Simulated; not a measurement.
**Cobalt: which magnetic order is lowest**

Aim: find out whether Cobalt carries moments, and which collinear order costs least.

Main program and level: unnamed code; PBEsol; plane-wave spin-polarised DFT, collinear, default PAW files, self-consistent single point.

In doubt: warnings of the run leave room for a lower electronic state (step 5), so energies may not be the lowest and differences between runs may mislead.

## 1. Set-up

It takes space group P6_3/mmc (No. 194, hexagonal). The conventional cell has a = 2.507 Å, b = 2.507 Å, c = 4.070 Å, α = 90.00°, β = 90.00°, γ = 120.00°. Nearest to Co lie 12 Co at 2.50 to 2.51 Å.

## 2. Start 1: ferro ++

The first start has every moment pointing the same way.

Input file input.yaml:

```yaml
crystal:
  lattice:
    - [2.5074, 0.0, 0.0]
    - [-1.2537, 2.1714720974, 0.0]
    - [0.0, 0.0, 4.0699]
  atoms:
    - { symbol: Co, position: [0.3333333333, 0.6666666667, 0.25], spin: 2.0 }
    - { symbol: Co, position: [0.6666666667, 0.3333333333, 0.75], spin: 2.0 }
magnetization:
  spin_polarized: true
kpoints:
  mp_grid: { grid: [18, 18, 10] }
hamiltonian:
  xc: pbesol
scf:
  occupations: { method: fermi_dirac, width: 0.15 }
checkpoint:
  write: ground.run
  compress: false
  write_wavefunctions: false
  write_every: 100000
```

Command:

```
dft run input.yaml --threads 2 --pin off --max-ram 5120MiB --backend cpu --events-out ev --progress --plain --runs-dir out
```

Numbers of over 12 decimals in the logs are rounded to 6 here.

What it wrote:

```text
Engine: dft, aarch64-unknown-linux-gnu
Pseudopotentials: kind: paw
Pseudopotential: Co, paw, valence charge 17, recommended cutoff 420 eV (normal), Co.paw
Functional definition: PBEsol
  exchange = pbesol_x
  correlation = pbesol_c
Crystal: 2 atoms, lattice volume = 22.160 Å³
Basis set: ecut = 420 eV, 415 PW (Γ)
Bands: 23, of which v1, the nominal top of the filled ones, is band 17 counted from 1 (16 counted from 0)
Symmetry: 24 space group operations
Space group: P63/mmc (ITA 194), of the structure as read, at distance tolerance 2.8e-5 Å
Magnetic group: BNS 194.263 (UNI 1493), of the structure as read, at distance tolerance 2.8e-5 Å
k-points: 222 of 3240
Non-local potential: Co, projectors of the file, l = 0: 3, l = 1: 2, l = 2: 3, l = 3: 1
PAW form: soft (Blöchl's): semilocal exchange-correlation on the pseudo side does not see the compensation charge
PAW frozen core: Co, regenerated for the run's functional, and the local potential with it (the file was generated under x = pbe(κ = 0.804, μ = 0.219515), c = pbe(β = 0.066725))
PAW one-centre angular grid: Co, 590 points (default); XC on 64 Gauss nodes
Initial density: superposition of atomic densities (chi_scale 0.1, normalization cell)
Starting moments: Σ|m| = 4 μB on 2 of 2 sites
Initial wavefunctions: pseudopotential atomic-orbital guess
Functional: x = pbesol(κ = 0.804, μ = 0.123457), c = pbesol(β = 0.046)
SCF iter   1: F=—  HF=-10185.702280 eV  |F-HF|=—  |Δ(HF+E_count)|=         —  Δρ=7.73e-2 (↑7.61e-2 ↓7.73e-2)  dr2=2.87e0  dr2_m=4.41e-2  M=3.356 μB ∫|m|=3.493 μB  β_m=0.30  ethr=3.10e-3  ⟨swp⟩=4.7  Hψ=37041  notcnv=0
Mixer restart at iter 1: flushing history
preconditioner: auto → none  [metal: Δε(μ)=0.005 eV  Ē_g=8.972 eV  σ=0.150 eV  W_gap=0.01  n_scr=8 (ndim 8)  ℏωp=33.5 eV  f_vac=0.000  D(μ)=2.13/eV (n_scr^D=22)  sad-step TF]
SCF iter   2: F=—  HF=-10184.735688 eV  |F-HF|=—  |Δ(HF+E_count)|=   9.67e-1  Δρ=3.02e-2 (↑1.15e-2 ↓3.02e-2)  dr2=1.95e-1  dr2_m=4.78e-2  M=3.454 μB ∫|m|=3.629 μB  β_m=0.34  ethr=3.10e-3  ⟨swp⟩=2.4  Hψ=20791  notcnv=0  defer=9
SCF iter   3: F=—  HF=-10185.197351 eV  |F-HF|=—  |Δ(HF+E_count)|=   4.62e-1  Δρ=1.61e-2 (↑1.61e-2 ↓7.31e-3)  dr2=2.00e-2  dr2_m=1.77e-2  M=3.402 μB ∫|m|=3.615 μB  β_m=0.49  ethr=5.73e-4  ⟨swp⟩=1.9  Hψ=12280  notcnv=0  defer=9
SCF iter   4: F=—  HF=-10185.716867 eV  |F-HF|=—  |Δ(HF+E_count)|=   5.20e-1  Δρ=1.37e-2 (↑1.37e-2 ↓1.06e-2)  dr2=6.33e-2  dr2_m=3.69e-3  M=3.321 μB ∫|m|=3.568 μB  β_m=0.74  ethr=5.87e-5  ⟨swp⟩=2.3  Hψ=18238  notcnv=0  defer=9
SCF iter   5: F=—  HF=-10185.975695 eV  |F-HF|=—  |Δ(HF+E_count)|=   2.59e-1  Δρ=3.49e-3 (↑3.49e-3 ↓3.45e-3)  dr2=6.02e-3  dr2_m=2.40e-4  M=3.239 μB ∫|m|=3.521 μB  β_m=0.87  ethr=5.87e-5  ⟨swp⟩=2.0  Hψ=21001  notcnv=0  defer=9
SCF iter   6: F=—  HF=-10185.991048 eV  |F-HF|=—  |Δ(HF+E_count)|=   1.54e-2  Δρ=9.11e-4 (↑9.09e-4 ↓9.11e-4)  dr2=3.55e-4  dr2_m=3.02e-6  M=3.215 μB ∫|m|=3.508 μB  β_m=0.86  ethr=1.77e-5  ⟨swp⟩=2.4  Hψ=19490  notcnv=0  defer=6
SCF iter   7: F=—  HF=-10185.991021 eV  |F-HF|=—  |Δ(HF+E_count)|=   2.69e-5  Δρ=1.98e-4 (↑1.98e-4 ↓6.21e-5)  dr2=2.67e-6  dr2_m=2.64e-6  M=3.214 μB ∫|m|=3.508 μB  β_m=0.78  ethr=1.04e-6  ⟨swp⟩=1.7  Hψ=12694  notcnv=0  defer=2
SCF iter   8: F=—  HF=-10185.991026 eV  |F-HF|=—  |Δ(HF+E_count)|=   5.35e-6  Δρ=7.68e-5 (↑7.68e-5 ↓6.22e-5)  dr2=1.97e-8  dr2_m=9.69e-7  M=3.213 μB ∫|m|=3.508 μB  β_m=0.89  ethr=7.86e-9  ⟨swp⟩=1.6  Hψ=11941  notcnv=0  defer=2
SCF iter   9: F=—  HF=-10185.991026 eV  |F-HF|=—  |Δ(HF+E_count)|=   4.15e-8  Δρ=4.55e-6 (↑3.52e-6 ↓4.55e-6)  dr2=3.02e-9  dr2_m=1.34e-9  M=3.213 μB ∫|m|=3.508 μB  β_m=0.85  ethr=5.79e-11  ⟨swp⟩=2.0  Hψ=17600  notcnv=0  defer=2
SCF iter  10: F=-10185.991026 eV  HF=-10185.991026 eV  |F-HF|=1.09e-11  |Δ(HF+E_count)|=   6.42e-9  Δρ=9.01e-7 (↑4.16e-7 ↓9.01e-7)  dr2=2.41e-10  dr2_m=2.59e-11  M=3.213 μB ∫|m|=3.508 μB  ethr=8.87e-12  ⟨swp⟩=1.0  Hψ=26150  notcnv=0
SCF 1 converged in 10 iterations: F = -10185.991026 eV  dr2 = 2.41e-10
  greatest PAW one-centre occupation: 1.001 electrons in one spin orbital (limit 2), on the Co atom at site 1 (counted from 0), in its partial waves of l = 1
SCF converged after 10 iterations
Magnetization: 3.2134 μB (18.6067 up, 15.3933 down)
Absolute magnetization: 3.5090 μB (∫|ρ↑−ρ↓|, with the PAW one-centre terms)
Spin contamination: 0.0521 ħ² per cell (⟨S²⟩ above its minimum at these occupations)
Per-site moments (μB) at R_I (Å): [(1.674686, 1.030153), (1.674686, 1.030153)]
Free energy (F): -10185.991026 eV
Harris-Foulkes:  -10185.991026 eV  (|F-HF|=1.09e-11)
Internal energy: -10185.834394 eV  (E = F + TS)
E sigma→0 (E₀):  -10185.912710 eV
Entropy (-TS):   -0.156633 eV (-78.316 meV/atom)
Fermi energy:    18.064075 eV
--- Per-component energies (eV) ---
  E_band       = -505.466106
  E_kinetic    = 905.875995
  E_local      = -5723.804522  (includes V_loc(G=0)·N_el)
  E_nonlocal   = 911.447620
  E_hartree    = 2391.097017
  E_xc         = -314.811790
  E_vxc        = -408.100587  (∫ρ·V_xc dr)
  E_paw        = -2964.741267  (= ΣΔE_a)
  E_vpaw       = -973.077244  (= ΣTr[D̂ρ^β])
  E_aug_tail   = 0.000120  (compensation charges beyond the density's cutoff)
  E_ewald      = -5391.274405
  E_core_change = 0.376838  (= ΣΔE_core)
  E_smearing   = -0.156633  (= −TS)
  E_closure    = -0.000000  (closes the sum)
  Σ components = -10185.991026   (vs F -10185.991026, Δ=0.00e0)
```

Wall time 8.7 s (2 threads of Arm Neoverse V1, shared host); peak memory 0.44 GiB.

Site moment by atom:

| atom | site moment (μB) |
| --- | --- |
| Co1 | 1.67 |
| Co2 | 1.67 |

The run ends ferromagnetic, with moments up to 1.67 μB.

## 3. Order 2, typed as antiferro +−

Now an order with opposed moments, at the same cutoff and smearing.

input.yaml, the sections that differ from step 2:

```yaml
crystal:
  lattice:
    - [2.5074, 0.0, 0.0]
    - [-1.2537, 2.1714720974, 0.0]
    - [0.0, 0.0, 4.0699]
  atoms:
    - { symbol: Co, position: [0.3333333333, 0.6666666667, 0.25], spin: 2.0 }
    - { symbol: Co, position: [0.6666666667, 0.3333333333, 0.75], spin: -2.0 }
output:
  write_density: true
  write_potential: true
  elf: true
  volumetric_format: npy
# magnetization, kpoints, hamiltonian, scf, checkpoint: as in step 2
```

What it wrote:

```text
[...]
Crystal: 2 atoms, lattice volume = 22.160 Å³
Basis set: ecut = 420 eV, 415 PW (Γ)
Bands: 23, of which v1, the nominal top of the filled ones, is band 17 counted from 1 (16 counted from 0)
Symmetry: 12 space group operations
[...]
k-points: 222 of 3240 (time reversal used)
[...]
Starting moments: Σ|m| = 4 μB on 2 of 2 sites
Starting magnetic order: antiferromagnet; an inversion exchanges its spin sublattices: spin-degenerate at every k-point
[...]
SCF iter   1: F=—  HF=-10185.680267 eV  |F-HF|=—  |Δ(HF+E_count)|=         —  Δρ=1.27e-1 (↑1.27e-1 ↓1.27e-1)  dr2=3.14e0  dr2_m=1.99e0  M=0.000 μB ∫|m|=2.330 μB  β_m=0.30  ethr=3.10e-3  ⟨swp⟩=4.8  Hψ=37312  notcnv=0
[...]
SCF iter  19: F=-10185.991026 eV  HF=-10185.991026 eV  |F-HF|=3.29e-9  |Δ(HF+E_count)|=  8.55e-11  Δρ=3.16e-6 (↑8.91e-7 ↓3.16e-6)  dr2=3.61e-9  dr2_m=2.69e-10  M=3.213 μB ∫|m|=3.508 μB  ethr=3.06e-11  ⟨swp⟩=1.5  Hψ=23482  notcnv=0
SCF 1 converged in 19 iterations: F = -10185.991026 eV  dr2 = 3.61e-9
[...]
WARN: the starting moments were not kept: 1 of 2 ended reversed and 1 kept their direction, counting a site from 0.1 μB. The largest reversed, site 1 (counted from 0, in the order of the report's site_moments_mub), started with -2.0 μB and closes at +1.7e0 μB in its sphere. The starting moments cancel, and the net magnetisation is 3.3e0 μB in size, over 0.1 of its absolute magnetisation of 3.5e0 μB. The SCF closed on [...]
SCF converged after 19 iterations
Magnetization: 3.2134 μB (18.6067 up, 15.3933 down)
Absolute magnetization: 3.5090 μB (∫|ρ↑−ρ↓|, with the PAW one-centre terms)
[...]
Per-site moments (μB) at R_I (Å): [(1.674692, 1.030153), (1.674676, 1.030153)]
Free energy (F): -10185.991026 eV
[...]
Internal energy: -10185.834393 eV  (E = F + TS)
E sigma→0 (E₀):  -10185.912710 eV
Entropy (-TS):   -0.156633 eV (-78.316 meV/atom)
Fermi energy:    18.064079 eV
[...]
--- Band table (eV; the first three rows and the last of 444) ---
  k-point 0 ↑: bands = [... 13 lower, 15.8035, 15.8035, 16.1572, 16.1572, 17.2286, 17.2286, 17.7834, 24.0977, ... 2 higher]
  k-point 1 ↑: bands = [... 13 lower, 15.7768, 15.7768, 16.2192, 16.2192, 17.2234, 17.2234, 17.3854, 24.6956, ... 2 higher]
  k-point 2 ↑: bands = [... 13 lower, 15.7051, 15.7051, 16.3706, 16.3706, 16.5446, 17.2016, 17.2016, 26.1634, ... 2 higher]
  k-point 221 ↓: bands = [... 13 lower, 16.3332, 17.8803, 17.8803, 19.1252, 19.1252, 24.2329, 24.2329, 25.9092, ... 2 higher]
```

It took 32 s on 2 threads; peak memory 0.52 GiB.

Site moment by atom:

| atom | site moment (μB) |
| --- | --- |
| Co1 | 1.67 |
| Co2 | 1.67 |

The run ends ferromagnetic, with moments up to 1.67 μB; some typed moments turned over.

Spin density in the ac plane at fractional y = 0.333, with atoms of Co within 0.2 Å of it.

Values in e/Å³, 21 rows by 13 columns:
```
0.0 0.0 0.0 0.0 0.0 0.0 0.0 0.1 0.1 0.1 0.1 0.0 0.0
0.0 0.0 0.0 0.0 0.0 0.0 0.1 0.2 0.3 0.3 0.2 0.1 0.1
0.0 0.0 0.0 0.0 0.0 0.1 0.3 0.6 1.0 1.0 0.7 0.3 0.1
0.1 0.0 0.0 0.0 0.0 0.2 0.5 1.5 3.1 3.5 1.9 0.7 0.2
0.1 0.0 0.0 0.0 0.1 0.2 0.7 2.4 5.7 6.4 3.3 1.0 0.3
0.1 0.0 0.0 0.0 0.1 0.2 0.6 2.0 4.6 5.2 2.8 0.9 0.3
0.1 0.0 0.0 0.0 0.0 0.1 0.4 0.9 1.8 2.0 1.2 0.5 0.2
0.0 0.0 0.0 0.0 0.0 0.1 0.2 0.3 0.5 0.6 0.4 0.2 0.1
0.0 0.0 0.0 0.0 0.0 0.0 0.1 0.1 0.2 0.2 0.1 0.1 0.0
0.0 0.0 0.0 0.0 0.0 0.0 0.0 0.0 0.0 0.0 0.0 0.0 0.0
0.0 0.0 0.0 0.0 0.0 0.0 0.0 0.0 0.0 0.0 0.0 0.0 0.0
0.0 0.0 0.0 0.0 0.0 0.0 0.0 0.0 0.0 0.0 0.0 0.0 0.0
0.0 0.0 0.1 0.1 0.0 0.0 0.0 0.0 0.0 0.0 0.0 0.0 0.0
0.1 0.1 0.1 0.1 0.1 0.0 0.0 0.0 0.0 0.0 0.0 0.0 0.0
0.1 0.1 0.2 0.2 0.1 0.1 0.0 0.0 0.0 0.0 0.0 0.0 0.0
0.1 0.2 0.2 0.2 0.1 0.1 0.0 0.0 0.0 0.0 0.0 0.0 0.0
0.1 0.1 0.2 0.2 0.1 0.0 0.0 0.0 0.0 0.0 0.0 0.0 0.0
0.0 0.1 0.1 0.1 0.1 0.0 0.0 0.0 0.0 0.0 0.0 0.0 0.0
0.0 0.0 0.0 0.0 0.0 0.0 0.0 0.0 0.0 0.0 0.0 0.0 0.0
0.0 0.0 0.0 0.0 0.0 0.0 0.0 0.0 0.0 0.0 0.0 0.0 0.0
0.0 0.0 0.0 0.0 0.0 0.0 0.0 0.0 0.0 0.0 0.0 0.0 0.0
```
Columns run along a (2.5 Å), rows up along c (4.1 Å). Atoms in or near the plane, at fractional coordinates: Co at (0.67, 0.75).

Valence density in the ac plane at fractional y = 0.333, with atoms of Co within 0.2 Å of it. It is the smooth field of the valence electrons, not physical close to the nuclei.

Ten steps, logarithmic in the rise over the least value, from '0' (0 e/Å³) to '9' (49 e/Å³):
```
0000000111100
0000001333321
0000013566542
1000124788753
1000135899863
1000125799863
1000024677642
0000012455431
0000001222210
0000000011000
0000000000000
0000000000000
0111000000000
1122100000000
1222210000000
1232210000000
1222110000000
0111100000000
0000000000000
0000000000000
0000000000000
```
Columns run along a (2.5 Å), rows up along c (4.1 Å). Atoms in or near the plane, at fractional coordinates: Co at (0.67, 0.75).

ELF in the ac plane at fractional y = 0.333, with atoms of Co within 0.2 Å of it. It is the smooth field of the valence electrons, not physical close to the nuclei.

Ten even steps from '0' (0.15) to '9' (0.98):
```
1111100000000
0111000122100
0011001466520
0010003799851
0010015899962
0010014899962
0010002688731
0011001244310
0111000001000
1111110000000
1000111100111
0000011222221
0000001222210
0000000122100
0011000122100
0011000112100
0000000122100
0000000122210
0000001222210
1000011111111
1111110000001
```
Columns run along a (2.5 Å), rows up along c (4.1 Å). Atoms in or near the plane, at fractional coordinates: Co at (0.67, 0.75).

## 4. Order 3, typed as antiferro q=(0,1/2,0) +−+−

Wavevectors q are in fractions of the reciprocal vectors of the first cell as typed.

This order needs a doubled cell of 4 atoms.

input.yaml, the sections that differ from step 3:

```yaml
crystal:
  lattice:
    - [2.5074, 0.0, 0.0]
    - [-2.5074, 4.3429441948, 0.0]
    - [0.0, 0.0, 4.0699]
  atoms:
    - { symbol: Co, position: [0.3333333333, 0.3333333334, 0.25], spin: 2.0 }
    - { symbol: Co, position: [0.3333333333, 0.8333333333, 0.25], spin: -2.0 }
    - { symbol: Co, position: [0.6666666667, 0.1666666666, 0.75], spin: 2.0 }
    - { symbol: Co, position: [0.6666666667, 0.6666666666, 0.75], spin: -2.0 }
kpoints:
  mp_grid: { grid: [18, 9, 10] }
# magnetization, hamiltonian, scf, checkpoint: as in step 3
# output: removed
```

What it wrote:

```text
[... 6 set-up lines as in the run before ...]
Crystal: 4 atoms, lattice volume = 44.319 Å³
Basis set: ecut = 420 eV, 843 PW (Γ)
Bands: 46, of which v1, the nominal top of the filled ones, is band 34 counted from 1 (33 counted from 0)
Symmetry: 8 space group operations
Space group: Pmmn (ITA 59), of the structure as read, at distance tolerance 3.5e-5 Å
[...]
the translation (0, 0.5, 0) carries every atom to within crystal.symmetry.tolerance of an atom of its element with the starting moment reversed, but both spin channels are solved: site 2 translated lies 7.07e-11 (fractional; 2.17e-10 Å) from site 3 (counted from 0 in this solve's list of atoms, which can differ from the deck's where the deck declares a space group, asks for a supercell or sets defects), and one chann [...]
[...]
spin=Collinear: Kerker preconditioning applied to the charge; magnetization (m = ρ↑ − ρ↓) channel mixes plain (no charge-response kernel on spin).
[...]
SCF 2 converged in 13 iterations: F = -20371.982053 eV  dr2 = 5.50e-9
```

Wall time 6.3 min (2 threads); peak memory 1.4 GiB.

The run was cut off at the time limit after its SCF loop had closed; no result of it is taken.

## 5. Start 4: antiferro q=(0,0,1/2) +−+−

A self-consistent run from these starting moments shows which magnetic state they lead to.

This order needs a doubled cell of 4 atoms.

input.yaml, the sections that differ from step 4:

```yaml
crystal:
  lattice:
    - [2.5074, 0.0, 0.0]
    - [-1.2537, 2.1714720974, 0.0]
    - [0.0, 0.0, 8.1398]
  atoms:
    - { symbol: Co, position: [0.3333333333, 0.6666666667, 0.125], spin: 2.0 }
    - { symbol: Co, position: [0.3333333333, 0.6666666667, 0.625], spin: -2.0 }
    - { symbol: Co, position: [0.6666666667, 0.3333333333, 0.375], spin: 2.0 }
    - { symbol: Co, position: [0.6666666667, 0.3333333333, 0.875], spin: -2.0 }
kpoints:
  mp_grid: { grid: [18, 18, 5] }
# magnetization, hamiltonian, scf, checkpoint: as in step 4
```

What it wrote:

```text
[...]
Crystal: 4 atoms, lattice volume = 44.319 Å³
Basis set: ecut = 420 eV, 873 PW (Γ)
Bands: 46, of which v1, the nominal top of the filled ones, is band 34 counted from 1 (33 counted from 0)
[... 1 set-up line as in the run before ...]
[...]
k-points: 165 of 1620
[...]
Starting moments: Σ|m| = 8 μB on 4 of 4 sites
[...]
Absolute magnetization: 5.7887 μB (∫|ρ↑−ρ↓|, with the PAW one-centre terms)
[...]
Per-site moments (μB) at R_I (Å): [(1.402093, 1.030153), (-1.402093, 1.030153), (1.402093, 1.030153), (-1.402093, 1.030153)]
Free energy (F): -20371.567038 eV
[...]
Internal energy: -20371.084075 eV  (E = F + TS)
E sigma→0 (E₀):  -20371.325556 eV
Entropy (-TS):   -0.482963 eV (-120.741 meV/atom)
Fermi energy:    18.088238 eV
[...]
[key lines of the parts left out:]
SCF converged after 11 iterations
Magnetization: 0.0000 μB (34.0000 up, 34.0000 down)
```

Run time: 20 s. Hardware: 2 threads; peak memory 0.72 GiB.

The run ends antiferromagnetic, with moments up to 1.40 μB, 104 meV an atom above the first run in free energy.

## 6. Run 5 (antiferro q=(0,1/2,0) +−−+)

The density is converged from the given moments; the state reached depends on that start.

This order needs a doubled cell of 4 atoms.

This run holds the same structure in another cell (b 2.507 → 5.015 Å, c 8.140 → 4.070 Å).

input.yaml, the sections that differ from step 5:

```yaml
crystal:
  lattice:
    - [2.5074, 0.0, 0.0]
    - [-2.5074, 4.3429441948, 0.0]
    - [0.0, 0.0, 4.0699]
  atoms:
    - { symbol: Co, position: [0.3333333333, 0.3333333334, 0.25], spin: 2.0 }
    - { symbol: Co, position: [0.3333333333, 0.8333333333, 0.25], spin: -2.0 }
    - { symbol: Co, position: [0.6666666667, 0.1666666666, 0.75], spin: -2.0 }
    - { symbol: Co, position: [0.6666666667, 0.6666666666, 0.75], spin: 2.0 }
kpoints:
  mp_grid: { grid: [18, 9, 10] }
# magnetization, hamiltonian, scf, checkpoint: as in step 5
```

What it wrote:

```text
[...]
Crystal: 4 atoms, lattice volume = 44.319 Å³
Basis set: ecut = 420 eV, 843 PW (Γ)
Bands: 46, of which v1, the nominal top of the filled ones, is band 34 counted from 1 (33 counted from 0)
[... 1 set-up line as in the run before ...]
[...]
k-points: 300 of 1620
[...]
Starting moments: Σ|m| = 8 μB on 4 of 4 sites
[...]
Absolute magnetization: 7.0181 μB (∫|ρ↑−ρ↓|, with the PAW one-centre terms)
[...]
Per-site moments (μB) at R_I (Å): [(1.674691, 1.030153), (1.674676, 1.030153), (1.674676, 1.030153), (1.674691, 1.030153)]
Free energy (F): -20371.982053 eV
[...]
Internal energy: -20371.668787 eV  (E = F + TS)
E sigma→0 (E₀):  -20371.825420 eV
Entropy (-TS):   -0.313266 eV (-78.317 meV/atom)
Fermi energy:    18.064074 eV
[...]
[key lines of the parts left out:]
SCF converged after 17 iterations
Magnetization: 6.4267 μB (37.2134 up, 30.7866 down)
```

Wall time 79 s (2 threads); peak memory 1.1 GiB; 2.6 min of CPU time.

The run ends ferromagnetic, with moments up to 1.67 μB; some typed moments turned over.

## 7. Ranking

Lowest of the starts tried; no proof of the ground state; «order kept» is no where a typed moment turned over or fell under 0.15 μB. Ranking, by row:

| typed order | final state | order kept | energy over the lowest (meV an atom) | energy (meV a magnetic atom) | largest moment (μB) | net moment (μB a cell) | atoms |
| --- | --- | --- | --- | --- | --- | --- | --- |
| ferro ++ | ferromagnetic | yes | 0 | 0 | 1.675 | 3.213 | 2 |
| antiferro q=(0,1/2,0) +--+ | ferromagnetic | no | 0 | 0 | 1.675 | 6.427 | 4 |
| antiferro +- | ferromagnetic | no | 0 | 0 | 1.675 | 3.213 | 2 |
| antiferro q=(0,0,1/2) +-+- | antiferromagnetic | yes | 103.8 | 103.8 | 1.402 | 0 | 4 |

## 8. Results

```
lowest state found                : ferromagnetic (typed ferro ++)
largest site moment in that state : 1.67 μB
net moment a cell in that state   : 3.21 μB
next state                        : antiferromagnetic, 104 meV a magnetic atom higher
```

Of the runs that finished, the ferromagnetic state from the start «ferro ++» lies lowest, with moments up to 1.67 μB, 104 meV a magnetic atom below the next, an antiferromagnetic state. 2 of 4 starts lost or turned typed moments, so their energies belong to the state reached, not the one typed. Not in the ranking, since the run did not finish: «antiferro q=(0,1/2,0) +−+−». These are free energies at a smearing of 0.15 eV; extrapolated to zero width the step to the next state is 125 meV a magnetic atom.

To bear in mind: Only free energies at a smearing of 0.15 eV are compared; with states at the Fermi level the differences shift at zero width. Only 2 distinct collinear end states were compared; further patterns, canted and longer-period orders are not in the ranking. The cell is a database entry; whether it is the phase that this substance takes at low temperature was not checked, so the results belong to this structure alone.

[Logs and program files are shortened in this print: banners, set-up blocks, solver, clock and traceback lines can be left out without a mark of their own.]

[Logs are printed without paths, hosts, clocks, repeated set-up lines and the standing remarks that a program may print on its own settings, such as how far it seeks lower states.]

[Hosts, paths, dates, database ids (printed as entryN), source tags and the programs' standing remarks are cut or masked in the printed files.]

[Where a cell is said to come from a database of computed structures, the database is the Materials Project.]
